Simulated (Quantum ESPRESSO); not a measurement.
**CuF2: which magnetic order is lowest**

Aim: find out which collinear order of CuF2 costs least.

Main program and level: Quantum ESPRESSO 7.5; PBE; plane waves with GBRV 1.5 PBE potentials, no spin-orbit coupling.

### 1. The starting structure

The structure is monoclinic, space group P2_1/c (No. 14). The conventional cell has a = 3.320 Å, b = 4.540 Å, c = 5.343 Å, α = 90.00°, β = 121.44°, γ = 90.00°. Nearest to Cu lie 6 F at 1.91 to 2.31 Å. F has 3 Cu at 1.91 to 2.31 Å nearest. Farther neighbours and most contacts between anions are not listed.

Coordinates:

```cif
data_structure
_symmetry_space_group_name_H-M 'P2_1/c'
_symmetry_Int_Tables_number 14
_cell_length_a 3.3200
_cell_length_b 4.5400
_cell_length_c 5.3433
_cell_angle_alpha 90.000
_cell_angle_beta 121.437
_cell_angle_gamma 90.000
_cell_volume 68.72
loop_
_atom_site_label
_atom_site_type_symbol
_atom_site_symmetry_multiplicity
_atom_site_Wyckoff_symbol
_atom_site_fract_x
_atom_site_fract_y
_atom_site_fract_z
_atom_site_occupancy
Cu1 Cu 2 a 0.00000 0.00000 0.00000 1
F1 F 4 e 0.25600 0.30000 0.30000 1
```

The cell comes from the Crystallography Open Database.

### 2. Run 1, typed as ferro ++

The signs are those of the starting moments on the seeded atoms, the atoms that are given a moment.

ASE passes magmoms on as starting_magnetization. pw.x reads values of 1 or more as Bohr magnetons; where all are smaller, it reads them as fractions of the valence charge.

Input file pw.py:

```python
from ase import Atoms
from ase.calculators.espresso import Espresso, EspressoProfile

atoms = Atoms(['Cu', 'Cu', 'F', 'F', 'F', 'F'],
    cell=[[3.32, 0.0, 0.0],
         [0.0, 4.54, 0.0],
         [-2.7868683, 0.0, 4.55893305]],
    scaled_positions=[[0.0, 0.0, 0.0],
         [0.0, 0.5, 0.5],
         [0.256, 0.3, 0.3],
         [0.744, 0.8, 0.2],
         [0.744, 0.7, 0.7],
         [0.256, 0.2, 0.8]],
    pbc=True,
    magmoms=[1.0, 1.0, 0.0, 0.0, 0.0, 0.0])
input_data = {
    'control': {'calculation': 'scf', 'prefix': 'pwscf', 'outdir': './tmp', 'disk_io': 'nowf'},
    'system': {'ecutwfc': 40.0, 'ecutrho': 280.0, 'nbnd': 45, 'occupations': 'smearing', 'smearing': 'fd', 'degauss': 0.00734986, 'nspin': 2},
    'electrons': {'conv_thr': 1.2e-08, 'electron_maxstep': 150, 'mixing_beta': 0.3},
}
atoms.calc = Espresso(
    profile=EspressoProfile(command='mpirun -n 4 pw.x -nk 4', pseudo_dir='pseudo'),
    pseudopotentials={'Cu': 'cu_pbe_v1.2.uspp.F.UPF', 'F': 'f_pbe_v1.4.uspp.F.UPF'},
    input_data=input_data,
    kpts=(8, 8, 8),
    koffset=(0, 0, 0))
atoms.get_potential_energy()
energy = atoms.calc.results['free_energy']
print(f'free energy: {energy:.6f} eV')
print('site moments (muB):', atoms.get_magnetic_moments().round(3))
```

Input file espresso.pwi:

```
&CONTROL
   calculation      = 'scf'
   outdir           = './tmp'
   prefix           = 'pwscf'
   disk_io          = 'nowf'
   pseudo_dir       = 'pseudo'
/
&SYSTEM
   nbnd             = 45
   ecutwfc          = 40.0
   ecutrho          = 280.0
   occupations      = 'smearing'
   degauss          = 0.00734986
   smearing         = 'fd'
   nspin            = 2
   starting_magnetization(1) = 1.0
   starting_magnetization(2) = 0.0
   ntyp             = 2
   nat              = 6
   ibrav            = 0
/
&ELECTRONS
   electron_maxstep = 150
   conv_thr         = 1.2e-08
   mixing_beta      = 0.3
/
&IONS
/
&CELL
/
&FCP
/
&RISM
/
ATOMIC_SPECIES
Cu  63.546 cu_pbe_v1.2.uspp.F.UPF
F  18.998403163 f_pbe_v1.4.uspp.F.UPF

K_POINTS automatic
8 8 8  0 0 0

CELL_PARAMETERS angstrom
3.32000000000000 0.00000000000000 0.00000000000000
0.00000000000000 4.54000000000000 0.00000000000000
-2.78686830000000 0.00000000000000 4.55893305000000

ATOMIC_POSITIONS angstrom
Cu  0.0000000000 0.0000000000 0.0000000000  
Cu  -1.3934341500 2.2700000000 2.2794665250  
F  0.0138595100 1.3620000000 1.3676799150  
F  1.9127063400 3.6320000000 0.9117866100  
F  0.5192721900 3.1780000000 3.1912531350  
F  -1.3795746400 0.9080000000 3.6471464400
```

The run is started by

```bash
OMP_NUM_THREADS=1 python3 pw.py > pw.log
```

What it wrote:

```text
free energy: -13633.635969 eV
site moments (muB): [0.648 0.648 0.112 0.112 0.112 0.112]

--- espresso.pwo ---
Program PWSCF v.7.5 starts

Warning: card &CELL ignored
Warning: card &FCP ignored
Warning: card &RISM ignored

     Message from routine setup:
     using ibrav=0 with symmetry is DISCOURAGED, use correct ibrav instead

     K-points division:     npool     =       4
     Subspace diagonalization in iterative solution of the eigenvalue problem:

     G-vector sticks info
     --------------------
     sticks:   dense  smooth     PW     G-vecs:    dense   smooth      PW
     Sum        1201     691    225                36723    15901    2969

     Using Slab Decomposition

     bravais-lattice index     =            0
     lattice parameter (alat)  =       6.2739  a.u.
     unit-cell volume          =     463.7178 (a.u.)^3
     number of atoms/cell      =            6
     number of atomic types    =            2
     number of electrons       =        66.00
     number of Kohn-Sham states=           45
     kinetic-energy cutoff     =      40.0000  Ry
     charge density cutoff     =     280.0000  Ry
     scf convergence threshold =      1.2E-08
     mixing beta               =       0.3000
     number of iterations used =            8  plain     mixing
     Exchange-correlation=  SLA  PW   PBX  PBC
                           (   1   4   3   4   0   0   0)

     celldm(1)=   6.273891  celldm(2)=   0.000000  celldm(3)=   0.000000
     celldm(4)=   0.000000  celldm(5)=   0.000000  celldm(6)=   0.000000

     crystal axes: (cart. coord. in units of alat)
               a(1) = (   1.000000   0.000000   0.000000 )
               a(2) = (   0.000000   1.367470   0.000000 )
               a(3) = (  -0.839418   0.000000   1.373173 )

     reciprocal axes: (cart. coord. in units 2 pi/alat)
               b(1) = (  1.000000 -0.000000  0.611298 )
               b(2) = (  0.000000  0.731278 -0.000000 )
               b(3) = (  0.000000  0.000000  0.728241 )

     PseudoPot. # 1 for Cu read from file:
     cu_pbe_v1.2.uspp.F.UPF
     Pseudo is Ultrasoft + core correction, Zval = 19.0
     Generated by new atomic code, or converted to UPF format
     Using radial grid of  867 points,  6 beta functions with:
                l(1) =   0
                l(2) =   0
                l(3) =   1
                l(4) =   1
                l(5) =   2
                l(6) =   2
     Q(r) pseudized with  8 coefficients,  rinner =    1.150   1.150   1.150
                                                       1.150   1.150

     PseudoPot. # 2 for F  read from file:
     f_pbe_v1.4.uspp.F.UPF
     Pseudo is Ultrasoft, Zval =  7.0
     Generated by new atomic code, or converted to UPF format
     Using radial grid of  799 points,  4 beta functions with:
                l(1) =   0
                l(2) =   0
                l(3) =   1
                l(4) =   1
     Q(r) pseudized with  8 coefficients,  rinner =    0.950   0.950   0.950

     atomic species   valence    mass     pseudopotential
     Cu               19.00    63.54600     Cu( 1.00)
     F                 7.00    18.99840     F ( 1.00)

     Starting magnetic structure
     atomic species   magnetization
     Cu              0.053
     F               0.000

      4 Sym. Ops., with inversion, found ( 2 have fractional translation)

   Cartesian axes

     site n.     atom                  positions (alat units)
         1        Cu     tau(   1) = (   0.0000000   0.0000000   0.0000000  )
         2        Cu     tau(   2) = (  -0.4197091   0.6837349   0.6865863  )
         3        F      tau(   3) = (   0.0041746   0.4102410   0.4119518  )
         4        F      tau(   4) = (   0.5761164   1.0939759   0.2746345  )
         5        F      tau(   5) = (   0.1564073   0.9572289   0.9612208  )
         6        F      tau(   6) = (  -0.4155345   0.2734940   1.0985381  )

     number of k points=   170  Fermi-Dirac smearing, width (Ry)=  0.0073

     Number of k-points >= 100: set verbosity='high' to print them.

     Dense  grid:    36723 G-vectors     FFT dimensions: (  36,  48,  54)

     Smooth grid:    15901 G-vectors     FFT dimensions: (  25,  36,  48)

     Generating pointlists ...
     new r_m :   0.2369 (alat units)  1.4865 (a.u.) for type    1
     new r_m :   0.2369 (alat units)  1.4865 (a.u.) for type    2

     Initial potential from superposition of free atoms

     starting charge      64.0000, renormalised to      66.0000
     Starting wfcs are   42 randomized atomic wfcs +    3 random wfcs

     Self-consistent Calculation

     iteration #  1     ecut=    40.00 Ry     beta= 0.30
     Davidson diagonalization with overlap
     ethr =  1.00E-02,  avg # of iterations =  5.6

     total energy              =   -1001.87723307 Ry
     estimated scf accuracy    <       0.78916994 Ry

     total magnetization       =     1.55 Bohr mag/cell
     absolute magnetization    =     1.60 Bohr mag/cell

     iteration #  2     ecut=    40.00 Ry     beta= 0.30
     Davidson diagonalization with overlap
     ethr =  1.20E-03,  avg # of iterations =  2.0

     total energy              =   -1002.03940550 Ry
     estimated scf accuracy    <       0.10622271 Ry

     total magnetization       =     1.27 Bohr mag/cell
     absolute magnetization    =     1.31 Bohr mag/cell

     iteration #  3     ecut=    40.00 Ry     beta= 0.30
     Davidson diagonalization with overlap
     ethr =  1.61E-04,  avg # of iterations =  1.4

     total energy              =   -1002.05109185 Ry
     estimated scf accuracy    <       0.02370160 Ry

     total magnetization       =     1.44 Bohr mag/cell
     absolute magnetization    =     1.47 Bohr mag/cell

     [... further iterations left out ...]

     iteration # 10     ecut=    40.00 Ry     beta= 0.30
     Davidson diagonalization with overlap
     ethr =  9.14E-09,  avg # of iterations =  2.3

     total energy              =   -1002.05384778 Ry
     estimated scf accuracy    <       0.00000495 Ry

     total magnetization       =     1.75 Bohr mag/cell
     absolute magnetization    =     1.82 Bohr mag/cell

     iteration # 11     ecut=    40.00 Ry     beta= 0.30
     Davidson diagonalization with overlap
     ethr =  7.50E-09,  avg # of iterations =  1.8

     total energy              =   -1002.05384874 Ry
     estimated scf accuracy    <       0.00000017 Ry

     total magnetization       =     1.75 Bohr mag/cell
     absolute magnetization    =     1.83 Bohr mag/cell

     iteration # 12     ecut=    40.00 Ry     beta= 0.30
     Davidson diagonalization with overlap
     ethr =  2.51E-10,  avg # of iterations =  2.0

     total energy              =   -1002.05384885 Ry
     estimated scf accuracy    <       0.00000006 Ry

     total magnetization       =     1.75 Bohr mag/cell
     absolute magnetization    =     1.83 Bohr mag/cell

     iteration # 13     ecut=    40.00 Ry     beta= 0.30
     Davidson diagonalization with overlap
     ethr =  9.03E-11,  avg # of iterations =  1.5

     Magnetic moment per site  (integrated on atomic sphere of radius R)
     atom   1 (R=0.237)  charge= 16.2821  magn=  0.6485
     atom   2 (R=0.237)  charge= 16.2821  magn=  0.6485
     atom   3 (R=0.237)  charge=  6.3202  magn=  0.1115
     atom   4 (R=0.237)  charge=  6.3202  magn=  0.1115
     atom   5 (R=0.237)  charge=  6.3202  magn=  0.1115
     atom   6 (R=0.237)  charge=  6.3202  magn=  0.1115

     End of self-consistent calculation

     Number of k-points >= 100: set verbosity='high' to print the bands.

     the Fermi energy is     6.1468 ev

!    total energy              =   -1002.05384895 Ry
     estimated scf accuracy    <          4.3E-09 Ry
     smearing contrib. (-TS)   =      -0.00527638 Ry
     internal energy E=F+TS    =   -1002.04857257 Ry

     The total energy is F=E-TS. E is the sum of the following terms:
     one-electron contribution =    -791.89426687 Ry
     hartree contribution      =     426.40884234 Ry
     xc contribution           =    -114.95476775 Ry
     ewald contribution        =    -521.60838029 Ry

     total magnetization       =     1.75 Bohr mag/cell
     absolute magnetization    =     1.83 Bohr mag/cell

     convergence has been achieved in  13 iterations

=------------------------------------------------------------------------------=
   JOB DONE.
=------------------------------------------------------------------------------=
```

Run time: 2.2 min. Hardware: 4 MPI ranks of Arm Neoverse V2, shared host; peak memory 0.92 GiB.

Spin moment in the atom's sphere by atom:

| atom | spin moment in the atom's sphere (μB) |
| --- | --- |
| Cu1 | 0.648 |
| Cu2 | 0.648 |
| F3 | 0.112 |
| F4 | 0.112 |
| F5 | 0.112 |
| F6 | 0.112 |

This step gave:

* smearing term TS: 0.07179 eV
* magnetization: 1.752 μB
* absolute magnetization: 1.828 μB
* final state: ferromagnetic

(Part 1 of 2 ends here.)

[Logs and program files are shortened in this print: banners, set-up blocks, solver, clock and traceback lines can be left out without a mark of their own.]

[Logs are printed without paths, hosts, clocks, repeated set-up lines and the standing remarks that a program may print on its own settings, such as how far it seeks lower states.]

[Hosts, paths, dates, database ids (printed as entryN), source tags and the programs' standing remarks are cut or masked in the printed files.]

[Where a cell is said to come from a database of computed structures, the database is the Materials Project.]
